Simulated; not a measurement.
**Charge state 0 of Se_Cd in CdSe (P6_3mc)**

Wanted: the geometry of Se_Cd at charge 0 in CdSe (P6_3mc), and the states that it brings. We take a cell of 72 host atoms with 1 Cd taken out and 1 Se put in.

Method: plane-wave PAW DFT, r2SCAN and PBEsol; relaxation and single points of a defect supercell.

Report form: the programs' logs are mostly left out.

## Step 1: Set-up

The cell holds 72 atoms: 35 Cd and 37 Se. Its edges and angles: a = 13.023 Å, b = 13.023 Å, c = 14.159 Å, α = 90.0°, β = 90.0°, γ = 120.0°. It derives from CdSe (space group P6_3mc). Nearest the centre at fractional (0.444, 0.556, 0.500): Se37 at 0.00 Å, Se12 at 2.66 Å, Se44 at 2.66 Å, Se36 at 2.66 Å, Se39 at 2.66 Å, Cd14 at 4.34 Å, Cd46 at 4.34 Å, Cd10 at 4.34 Å.

As a file:

The host's dielectric constants go in as inputs: (8.02, 8.02, 8.09) for the electrons alone, (11.43, 11.43, 12.09) with the ions, computed on the host (DFPT, PBEsol, on the r2SCAN cell), and a cell off the functional's own equilibrium shifts the ionic part.

The cell's shortest repeat is 13.0 Å.

## Step 2: Relaxing the atoms, r2SCAN

Each atom starts 0.05 Å or so off its site in a random direction: a symmetric start keeps its symmetry, and would miss off-centre moves and Jahn–Teller distortions. Forces are taken at one point at (¼, ¼, ¼).

File q0.relax/input.yaml:

```yaml
crystal:
  lattice:
    - [4.34089839, 0.0, 0.0]
    - [-2.17044919, 3.75932828, 0.0]
    - [0.0, 0.0, 7.07966347]
  atoms:
    - { symbol: Cd, position: [0.33333333, 0.66666667, 5.722e-05] }
    - { symbol: Cd, position: [0.66666667, 0.33333333, 0.50005722] }
    - { symbol: Se, position: [0.33333333, 0.66666667, 0.37594278] }
    - { symbol: Se, position: [0.66666667, 0.33333333, 0.87594278] }
  supercell: [3, 3, 2]
  defects: [{ substitution: { at: 36, symbol: Se } }]
basis:
  ecutwfc: 500
  xc_grid: 2
hamiltonian:
  xc: r2scan
  pseudopotentials: { kind: paw, paw: { folder: soft_1 } }
kpoints:
  mp_grid: { grid: [1, 1, 1], shift: [0.25, 0.25, 0.25] }
scf:
  occupations: { method: fixed }
  max_iter: 100
output:
  forces: true
  charged_corrections:
    epsilon: [8.02, 8.02, 8.09]
    static_epsilon: [11.43, 11.43, 12.09]
relax:
  f_tol: 0.02
  max_steps: 80
  random_displacement: { amplitude: 0.05, seed: 1966 }
checkpoint:
  write: "../q0.relax.run"
  compress: false
  write_wavefunctions: true
  write_every: 100000
```

On the command line:

```console
dft run input.yaml --threads 32 --pin off --max-ram 56524MiB --backend cuda --events-out ev --progress --plain --runs-dir out --max-vram 78GiB
```

Wall time 16 s (1 × NVIDIA GB200 with 32 threads of Arm Neoverse V2, shared host); peak memory 3.8 GiB.

Step by step:

```
step  energy less that of the first step (eV)  largest force component (eV/Å)
   1                                   0.0000                          1.4343
   2                                  -1.0819                          2.2332
   3                                  -1.5448                          1.4596
   4                                  -1.8827                          0.8240
   5                                  -2.0722                          0.2443
   6                                  -2.1591                          0.2594
   7                                  -2.1873                          0.0494
   8                                  -2.1906                          0.0141
```

The atoms that moved most (Å, from the sites as typed, ahead of the random displacement, the mean shift of all atoms taken out):

```
atom      dx      dy      dz  length
Se37   0.024  -0.847   0.352   0.917
Cd42   0.003   0.152   0.098   0.181
Cd69  -0.146   0.013  -0.089   0.171
Se39   0.012  -0.058   0.130   0.143
Cd45   0.102   0.013  -0.088   0.135
Se35   0.013   0.131  -0.016   0.133
Cd38   0.069  -0.080   0.060   0.122
Cd46   0.012   0.058  -0.106   0.121
```

The largest force component ends at 0.0141 eV/Å, within the tolerance of 0.02 eV/Å. The energy fell by 2.19 eV, counted from the randomly displaced start.

Neighbours of Se37 at the end:

```
atom  distance (Å)
Se39         2.563
Se36         2.588
Se12         2.607
Se44         3.481
Cd29         3.703
 Cd5         3.712
Cd38         3.961
Cd14         3.966
```

## Step 3: Single point

The relaxed structure is kept and the sampling changed to a 2×2×2 shifted mesh. This run also reports how far each state near the gap is spread.

The sampling is now a 2×2×2 shifted mesh.

File q0.point/input.yaml:

```yaml
crystal:
  checkpoint: "../q0.relax.run"
  host: checkpoint
basis:
  ecutwfc: 500
  xc_grid: 2
hamiltonian:
  xc: r2scan
  pseudopotentials: { kind: paw, paw: { folder: soft_1 } }
kpoints:
  mp_grid: { grid: [2, 2, 2], shift: [0.5, 0.5, 0.5] }
scf:
  occupations: { method: fermi_dirac, width: 0.01 }
  max_iter: 100
output:
  forces: true
  eigenvalues: true
  charged_corrections:
    epsilon: [8.02, 8.02, 8.09]
    static_epsilon: [11.43, 11.43, 12.09]
    defect_position: [0.444444, 0.555556, 0.500029]
  eigenstates: { localisation: true }
  populations: true
  band_densities: [{ bands: [v1, v1] }, { bands: [c1, c1] }]
  write_density: true
  write_potential: true
  volumetric_format: npy
  elf: true
checkpoint:
  read: "../q0.relax.run"
  write: "../q0.point.run"
  compress: false
  write_wavefunctions: false
  write_every: 100000
```

Run time: 12 s. Hardware: 1 × NVIDIA GB200 with 32 threads; peak memory 5.9 GiB.

Under r2SCAN at a 2×2×2 shifted mesh the largest force component on this structure is 0.05 eV/Å.

States next to the filling edge at the first k-point, on the run's own zero (eigenstates.tsv). The participation number counts the atoms that a state is spread over, of 72; bands count from 0.

```
spin  band  energy (eV)  occupation  participation  largest share on  share
both   640        6.160        2.00           46.0              Se44   0.04
both   641        6.198        2.00           38.2              Se44   0.08
both   642        6.300        2.00           29.0              Se12   0.09
both   643        6.367        2.00           37.9              Se12   0.07
both   644        6.392        2.00           32.9              Se44   0.09
both   645        6.951        2.00            4.8              Se37   0.37
both   646        8.530        0.00            6.4              Se37   0.34
both   647        8.741        0.00            6.0              Se37   0.35
both   648        8.969        0.00           63.3              Se37   0.04
both   649        9.482        0.00           61.5              Cd62   0.03
both   650        9.554        0.00           59.7              Cd14   0.04
```

Under r2SCAN at the first k-point of a 2×2×2 shifted mesh, the highest filled state is spread over 5 of 72 atoms, and the lowest empty one, 1.58 eV above it, is spread over 6 of 72 atoms.

## Step 4: Single point on the relaxed structure, PBEsol

PBEsol on the same structure is run to see how far the result rests on the functional, though not on the errors that semilocal functionals share; the sampling changes too, to one point at (¼, ¼, ¼), so differences hold both changes. This run also reports how far each state near the gap is spread.

The sampling is now one point at (¼, ¼, ¼).

File q0.pbesol/input.yaml:

```yaml
crystal:
  checkpoint: "../q0.relax.run"
  host: checkpoint
basis:
  ecutwfc: 420
  xc_grid: 2
hamiltonian:
  xc: pbesol
  pseudopotentials: { kind: paw, paw: { folder: soft_1 }, xc_functional: pbe }
kpoints:
  mp_grid: { grid: [1, 1, 1], shift: [0.25, 0.25, 0.25] }
scf:
  occupations: { method: fermi_dirac, width: 0.01 }
  max_iter: 100
output:
  forces: true
  eigenvalues: true
  charged_corrections:
    epsilon: [8.02, 8.02, 8.09]
    static_epsilon: [11.43, 11.43, 12.09]
    defect_position: [0.444444, 0.555556, 0.500029]
  eigenstates: { localisation: true }
  populations: true
  band_densities: [{ bands: [v1, v1] }, { bands: [c1, c1] }]
  write_density: true
  write_potential: true
  volumetric_format: npy
checkpoint:
  write: "../q0.pbesol.run"
  compress: false
  write_wavefunctions: false
  write_every: 100000
```

Run time: 4.3 s. Hardware: 1 × NVIDIA GB200 with 32 threads; peak memory 1.9 GiB; 30 s of CPU time.

Under PBEsol at one point at (¼, ¼, ¼) the largest force component on this structure is 0.09 eV/Å.

Under PBEsol at one point at (¼, ¼, ¼), the highest filled state is spread over 5 of 72 atoms, and the lowest empty one, 1.28 eV above it, is spread over 10 of 72 atoms.

From the caveats of place-levels on the r2SCAN run of this state at a 2×2×2 shifted mesh, each cut to its opening words:

- charge 0: its displacements don't fall off away from the defect: farther atoms stand 0.028 Å off the host's places

## Step 5: Summary of results

| Item | Value |
| --- | --- |
| charge | 0 |
| total moment | none, the run has no spin polarisation |
| energy gained in the first finished relaxation of this state as set up | 2.19 eV, from the randomly displaced start |
| largest displacement from the ideal sites (r2SCAN) | 0.92 Å |
| neighbours of Se37 (r2SCAN) | Se 2.56, Se 2.59, Se 2.61, Se 3.48, Cd 3.70, Cd 3.71 Å |
| move of Se37 off its site | 0.92 Å |
| highest filled state at the first k-point (r2SCAN, 2×2×2 shifted mesh) | spread over 5 of 72 atoms |
| lowest empty state at the first k-point (r2SCAN, 2×2×2 shifted mesh) | 1.58 eV above it, spread over 6 of 72 atoms |
| highest filled state at the first k-point (PBEsol, one point at (¼, ¼, ¼)) | spread over 5 of 72 atoms |
| lowest empty state at the first k-point (PBEsol, one point at (¼, ¼, ¼)) | 1.28 eV above it, spread over 10 of 72 atoms |

In words: At charge 0 the cell relaxes by 2.19 eV from its start (a figure that depends in part on that start) in its first finished relaxation; after the last one (r2SCAN) atoms stand up to 0.92 Å from the ideal sites; at the first k-point (r2SCAN, 2×2×2 shifted mesh) the highest filled state is spread over 5 of 72 atoms and the lowest empty one lies 1.58 eV above it. place-levels (r2SCAN) holds charge 0 at 0 μB, and puts (+1/0) at 0.22 eV and (0/−1) at 1.40 eV (no change of the lowest state) above the valence top, with a gap of 1.10 eV. The energy fell by 2.191 eV from the randomly displaced start; against the sites as typed, Se37 ends farthest off, by 0.92 Å, once the mean shift is taken out. Se37 ends 0.92 Å from where it was put, so the defect's name tells the start alone. What this leaves open (r2SCAN results): r2SCAN makes the gap too small and tends to spread out bound carriers; spin–orbit coupling, which can matter with heavy atoms, is left out.

[Logs are printed without paths, hosts, clocks, repeated set-up lines and the standing remarks that a program may print on its own settings, such as how far it seeks lower states.]

[Hosts, paths, dates, database ids (printed as entryN), source tags and the programs' standing remarks are cut or masked in the printed files.]

[A defect's name tells the site on which it was built; relaxed atoms can leave that site.]

[For some hosts the program warned that the k-mesh of the response run may be too coarse for force constants and the static dielectric constant; such warnings are not shown here.]
